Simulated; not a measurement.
# Bands by layer and vacuum level of bilayer T-CdBr2

Aim: the bands that angle-resolved photoemission would see on bilayer T-CdBr2, and the vacuum level. Spin–orbit coupling is left out of the bands unless a step names it.

Calculated with an electronic-structure code; DFT, LDA, plane-wave PAW, default files, scalar-relativistic.

The database entry behind the starting cell has ideal inner coordinates that were not refined, so it need not match the best structure at ambient conditions.

## 1. Starting point

The structure is hexagonal, space group P6_3mc (No. 186). The conventional cell has a = 3.985 Å, b = 3.985 Å, c = 12.561 Å, α = 90.00°, β = 90.00°, γ = 120.00°. Nearest to Cd lie 6 Br at 2.79 Å. Br has 3 Cd at 2.79 Å nearest. Br has 3 Cd at 2.79 Å nearest. Farther neighbours and most contacts between anions are not listed.

Coordinates:

```cif
data_structure
_symmetry_space_group_name_H-M 'P6_3mc'
_symmetry_Int_Tables_number 186
_cell_length_a 3.9850
_cell_length_b 3.9850
_cell_length_c 12.5610
_cell_angle_alpha 90.000
_cell_angle_beta 90.000
_cell_angle_gamma 120.000
_cell_volume 172.75
loop_
_atom_site_label
_atom_site_type_symbol
_atom_site_symmetry_multiplicity
_atom_site_Wyckoff_symbol
_atom_site_fract_x
_atom_site_fract_y
_atom_site_fract_z
_atom_site_occupancy
Cd1 Cd 2 b 0.66667 0.33333 0.87500 1
Br1 Br 2 a 0.00000 0.00000 0.75000 1
Br2 Br 2 b 0.66667 0.33333 0.50000 1
```

## 2. The crystal that the slab is cut from

The crystal itself, as given and without relaxation, is the reference for what the surface changes.

File input.yaml:

```yaml
crystal:
  lattice:
    - [3.985, 0.0, 0.0]
    - [-1.9925, 3.4511112341, 0.0]
    - [0.0, 0.0, 12.561]
  atoms:
    - { symbol: Cd, position: [0.6666666667, 0.3333333333, 0.875] }
    - { symbol: Cd, position: [0.3333333333, 0.6666666667, 0.375] }
    - { symbol: Br, position: [0.0, 0.0, 0.75] }
    - { symbol: Br, position: [0.0, 0.0, 0.25] }
    - { symbol: Br, position: [0.6666666667, 0.3333333333, 0.5] }
    - { symbol: Br, position: [0.3333333333, 0.6666666667, 0.0] }
kpoints:
  mp_grid: { grid: [12, 12, 4] }
scf:
  occupations: { method: fermi_dirac, width: 0.02 }
  n_extra_bands: 12
hamiltonian:
  xc: lda
  pseudopotentials: { kind: paw }
output:
  forces: true
  stress: true
  efg: { contact_densities: true }
  dos:
    projected: true
    de: 0.05
    e_range: [-30, 12]
    nscf_kmesh: { grid: [12, 12, 4] }
```

Command:

```bash
$ dft run input.yaml --threads 4 --pin off --max-ram 12288MiB --backend cpu --events-out ev --progress --plain --runs-dir out
```

Numbers of over 12 decimals in the logs are rounded to 6 here.

What it wrote:

```text
scf.n_extra_bands = 12 over 34 filled bands (N_el = 68.0): the run solves 46 bands
Cd: output.efg is read without spin–orbit coupling, which moves field gradients at and beside such atoms by some per cent and up to a factor of two; PAW files take it under magnetization.noncollinear and magnetization.spin_orbit
Engine: dft, aarch64-unknown-linux-gnu
Pseudopotentials: kind: paw
Pseudopotential: Cd, paw, valence charge 20, recommended cutoff 420 eV (normal), Cd.paw
Pseudopotential: Br, paw, valence charge 7, recommended cutoff 420 eV (normal), Br.paw
Functional definition: SPW92
  exchange = slater_x
  correlation = pw_c
Crystal: 6 atoms, lattice volume = 172.747 Å³
Basis set: ecut = 420 eV, 3401 PW (Γ)
Bands: 46, of which v1, the nominal top of the filled ones, is band 34 counted from 1 (33 counted from 0)
Symmetry: 12 space group operations
Space group: P63mc (ITA 186), of the structure as read, at distance tolerance 5.6e-5 Å
k-points: 57 of 576 (time reversal used)
Non-local potential: Cd, projectors of the file, l = 0: 3, l = 1: 2, l = 2: 2, l = 3: 1
Non-local potential: Br, projectors of the file, l = 0: 2, l = 1: 2, l = 2: 2
PAW form: soft (Blöchl's): semilocal exchange-correlation on the pseudo side does not see the compensation charge
PAW frozen core: Cd, regenerated for the run's functional, and the local potential with it (the file was generated under x = pbe(κ = 0.804, μ = 0.219515), c = pbe(β = 0.066725))
PAW frozen core: Br, regenerated for the run's functional, and the local potential with it (the file was generated under x = pbe(κ = 0.804, μ = 0.219515), c = pbe(β = 0.066725))
PAW one-centre angular grid: Cd, 590 points (default); XC on 64 Gauss nodes
PAW one-centre angular grid: Br, 110 points (default); XC on 64 Gauss nodes
Initial density: superposition of atomic densities (neutral atoms: chi_scale 0, normalization atom), corrected by the library's trained network
Initial wavefunctions: pseudopotential atomic-orbital guess
Functional: x = slater, c = lda
SCF iter   1: F=—  HF=-27016.077023 eV  |F-HF|=—  |Δ(HF+E_count)|=         —  Δρ=6.38e-3  dr2=4.56e-2  ethr=1.77e-3  ⟨swp⟩=8.6  Hψ=12678  notcnv=0  defer=17
preconditioner: auto → Resta (q_TF=auto, 2.336 Å⁻¹)  ε∞=3.6  [insulator: Δε(μ)=2.495 eV  Ē_g=12.740 eV  σ=0.020 eV  W_gap=1.00  n_scr=38 (ndim 8)  ℏωp=20.4 eV  f_vac=0.087  D(μ)=0.00/eV (n_scr^D=0)  ε∞_Penn≈3.6]
SCF iter   2: F=—  HF=-27016.066875 eV  |F-HF|=—  |Δ(HF+E_count)|=   1.01e-2  Δρ=2.81e-3  dr2=1.30e-2  ethr=6.71e-5  ⟨swp⟩=2.8  Hψ=5628  notcnv=0  defer=423
SCF iter   3: F=—  HF=-27016.063829 eV  |F-HF|=—  |Δ(HF+E_count)|=   3.05e-3  Δρ=1.05e-3  dr2=1.23e-3  ethr=1.92e-5  ⟨swp⟩=2.0  Hψ=3022  notcnv=0  defer=423
SCF iter   4: F=—  HF=-27016.063644 eV  |F-HF|=—  |Δ(HF+E_count)|=   1.84e-4  Δρ=1.92e-4  dr2=7.78e-5  ethr=1.80e-6  ⟨swp⟩=2.0  Hψ=3180  notcnv=0  defer=423
SCF iter   5: F=—  HF=-27016.063675 eV  |F-HF|=—  |Δ(HF+E_count)|=   3.10e-5  Δρ=3.44e-5  dr2=2.85e-6  ethr=1.14e-7  ⟨swp⟩=2.0  Hψ=2882  notcnv=0  defer=423
SCF iter   6: F=—  HF=-27016.063676 eV  |F-HF|=—  |Δ(HF+E_count)|=   7.76e-7  Δρ=1.22e-5  dr2=4.51e-7  ethr=4.19e-9  ⟨swp⟩=2.4  Hψ=4056  notcnv=0  defer=423
SCF iter   7: F=-27016.063676 eV  HF=-27016.063676 eV  |F-HF|=3.99e-9  |Δ(HF+E_count)|=   3.70e-8  Δρ=2.24e-6  dr2=1.21e-8  ethr=1.47e-10  ⟨swp⟩=10.9  Hψ=12889  notcnv=0
SCF 1 converged in 7 iterations: F = -27016.063676 eV  dr2 = 1.21e-8
  greatest PAW one-centre occupation: 1.000 electrons in one spin orbital (limit 2), on the Cd atom at site 1 (counted from 0), in its partial waves of l = 0
NSCF: frozen V_eff on 57 k-points
SCF converged after 7 iterations
Free energy (F): -27016.063676 eV
Harris-Foulkes:  -27016.063676 eV  (|F-HF|=3.99e-9)
Internal energy: -27016.063676 eV  (E = F + TS)
E sigma→0 (E₀):  -27016.063676 eV
Fermi energy:    5.250739 eV
--- Per-component energies (eV) ---
  E_band       = -1151.925425
  E_kinetic    = 1542.772051
  E_local      = -10349.313157  (includes V_loc(G=0)·N_el)
  E_nonlocal   = 371.675081
  E_hartree    = 4638.819781
  E_xc         = -1392.826972
  E_vxc        = -858.299799  (∫ρ·V_xc dr)
  E_paw        = -16540.907064  (= ΣΔE_a)
  E_vpaw       = -1136.400722  (= ΣTr[D̂ρ^β])
  E_aug_tail   = 0.000022  (compensation charges beyond the density's cutoff)
  E_ewald      = -5288.642602
  E_core_change = 2.359183  (= ΣΔE_core)
  E_smearing   = -0.000000  (= −TS)
  E_closure    = 0.000000  (closes the sum)
  Σ components = -27016.063676   (vs F -27016.063676, Δ=0.00e0)
--- Forces (eV/Å), atoms counted from 1 ---
  atom   1  Cd     0.00000000    -0.00000000     0.00058756
  atom   2  Cd     0.00000000     0.00000000     0.00058756
  atom   3  Br     0.00000000     0.00000000     0.31296718
  atom   4  Br    -0.00000000    -0.00000000     0.31296718
  atom   5  Br     0.00000000     0.00000000    -0.31356134
  atom   6  Br     0.00000000    -0.00000000    -0.31356134
  max |Σ_I F_I| component: 1.32e-5 eV/Å
--- Stress (GPa, compression-positive) ---
       -2.534491       0.000000       0.000000
        0.000000      -2.534491       0.000000
       -0.000000       0.000000      -2.400126
  P = ⅓ Tr σ = -2.4897 GPa (-24.897 kbar)
--- PAW observables at the nuclei: V_zz in 10²¹ V/m², potentials from the cell's mean, atoms counted from 1 ---
  atom   1  Cd V_zz =    +0.692359   η = 0.0000   by run symmetry: allowed
            electrostatic potential = -7702.651151 V   contact ρ = 1031695.244059 e/Å³
  atom   2  Cd V_zz =    +0.692359   η = 0.0000   by run symmetry: allowed
            electrostatic potential = -7702.651151 V   contact ρ = 1031695.244059 e/Å³
  atom   3  Br V_zz =    -4.448071   η = 0.0000   by run symmetry: allowed
            electrostatic potential = -4907.582563 V   contact ρ = 291869.979724 e/Å³
  atom   4  Br V_zz =    -4.448071   η = 0.0000   by run symmetry: allowed
            electrostatic potential = -4907.582563 V   contact ρ = 291869.979724 e/Å³
  atom   5  Br V_zz =    -4.424078   η = 0.0000   by run symmetry: allowed
            electrostatic potential = -4907.585216 V   contact ρ = 291869.976063 e/Å³
  atom   6  Br V_zz =    -4.424078   η = 0.0000   by run symmetry: allowed
            electrostatic potential = -4907.585216 V   contact ρ = 291869.976063 e/Å³
--- Band table (eV; the first three rows and the last of 57) ---
  k-point 0: bands = [... 30 lower, 3.8128, 3.8128, 3.9503, 3.9503, 6.4790, 7.8298, 9.0163, 9.0732, ... 8 higher]
  k-point 1: bands = [... 30 lower, 3.8394, 3.8394, 3.9343, 3.9343, 6.6946, 7.6261, 9.0502, 9.0796, ... 8 higher]
  k-point 2: bands = [... 30 lower, 3.8916, 3.8916, 3.8916, 3.8916, 7.1663, 7.1663, 9.0821, 9.0821, ... 8 higher]
  k-point 56: bands = [... 30 lower, 3.4602, 3.4602, 3.4666, 3.4666, 8.1105, 8.1105, 11.1077, 11.1077, ... 8 higher]
```

Elapsed: 21 s, on 4 threads of Arm Neoverse V1, shared host; peak memory 0.58 GiB.

This step gave:

```
free energy                                    : -27016.0637 eV
Fermi energy                                   : 5.251 eV
symmetry operations                            : 12
pressure                                       : -2.490 GPa
gap on the k-mesh                              : 2.528 eV
zero of energy                                 : valence-band maximum
share of occupied states in no projected shell : 0.0081 of the occupied states in the window
```

Maxima picked by a test of local sharpness, so broad peaks and shoulders can be missing; peaks within 0.45 eV of a curve's cut are left out. Valence peaks, by row:

```csv
photon energy (eV),binding energy (eV),height (% of the maximum within 13 eV),main shell,its share (%)
21.2,6.75,64.03,Cd 4d,92.49
21.2,3.45,31.2,Br 4p,95.54
21.2,1.45,73.41,Br 4p,98.85
21.2,0.3004,100,Br 4p,98.24
100,13.35,22.01,Br 4s,94.97
100,6.75,100,Cd 4d,97.74
100,3.45,14.24,Br 4p,65.16
100,1.45,24.2,Br 4p,93.35
100,0.3004,33.6,Br 4p,91.02
1487,13.35,12.08,Br 4s,91.78
1487,6.75,100,Cd 4d,98.57
1487,3.45,10.1,Br 4p,62.9
1487,1.45,16.92,Br 4p,91.33
1487,0.3004,23.89,Br 4p,87.58
8048,13.35,75.8,Br 4s,97.51
8048,6.75,100,Cd 4d,94.57
8048,3.45,30.31,Br 4p,55.02
8048,1.45,43.2,Br 4p,93.97
8048,0.3004,58.37,Br 4p,94.15
9252,13.35,91.11,Br 4s,97.68
9252,6.75,100,Cd 4d,93.77
9252,3.45,34.38,Br 4p,52.91
9252,1.45,47.15,Br 4p,93.9
9252,0.3004,63.47,Br 4p,94.44
```

The spectra weight each projected shell by its atomic cross section (Dirac–Hartree–Slater) and angular factor, for unpolarised light with the analyser at 45° from the beam. Broadening, on top of any smearing of the DOS itself: a Gaussian of 0.45 eV and a Lorentzian of 0.2 eV plus 0.08 times the binding energy (full widths), Fermi edge at 20 K. Curves are cut 10 eV under the photon energy, above any shell that the free atom's threshold puts out of reach, or at the lower edge of the window: 11.2 eV at 21.2 eV, 15.4 eV at 100 eV, 15.4 eV at 1486.7 eV, 15.4 eV at 8047.8 eV and 15.4 eV at 9251.7 eV. Dipole terms alone, which is rough above 3 keV; no background, satellites or final-state effects.

Share of each shell in the spectrum's area (%), by photon energy:

```csv
shell,21.2 eV,100 eV,1486.7 eV,8047.8 eV,9251.7 eV
Cd 5s,0.0,1.0,0.6,2.6,2.9
Cd 4d,26.1,53.4,64.9,30.7,27.5
Br 4s,0.0,17.3,11.1,36.4,39.6
Br 4p,73.8,28.3,23.4,30.2,29.8
```

Cross sections used, in Mb an electron:

```csv
shell,21.2 eV,100 eV,1486.7 eV,8047.8 eV,9251.7 eV
Cd 5s,0.0084,0.020,3.6e-4,1.4e-5,1.0e-5
Cd 4d,0.96,0.086,0.0026,1.1e-5,6.4e-6
Br 4s,-,0.072,0.0013,3.9e-5,2.9e-5
Br 4p,3.2,0.032,8.7e-4,9.9e-6,6.5e-6
```

(Continued in part 2 of 4.)

[Logs are printed without paths, hosts, clocks, repeated set-up lines and the standing remarks that a program may print on its own settings, such as how far it seeks lower states.]

[Hosts, paths, dates, database ids (printed as entryN), source tags and the programs' standing remarks are cut or masked in the printed files.]

[Maps of the electrostatic potential energy from the program leave out the sawtooth potential of an applied field or a dipole correction, so their vacuum need not be flat; work functions include it.]
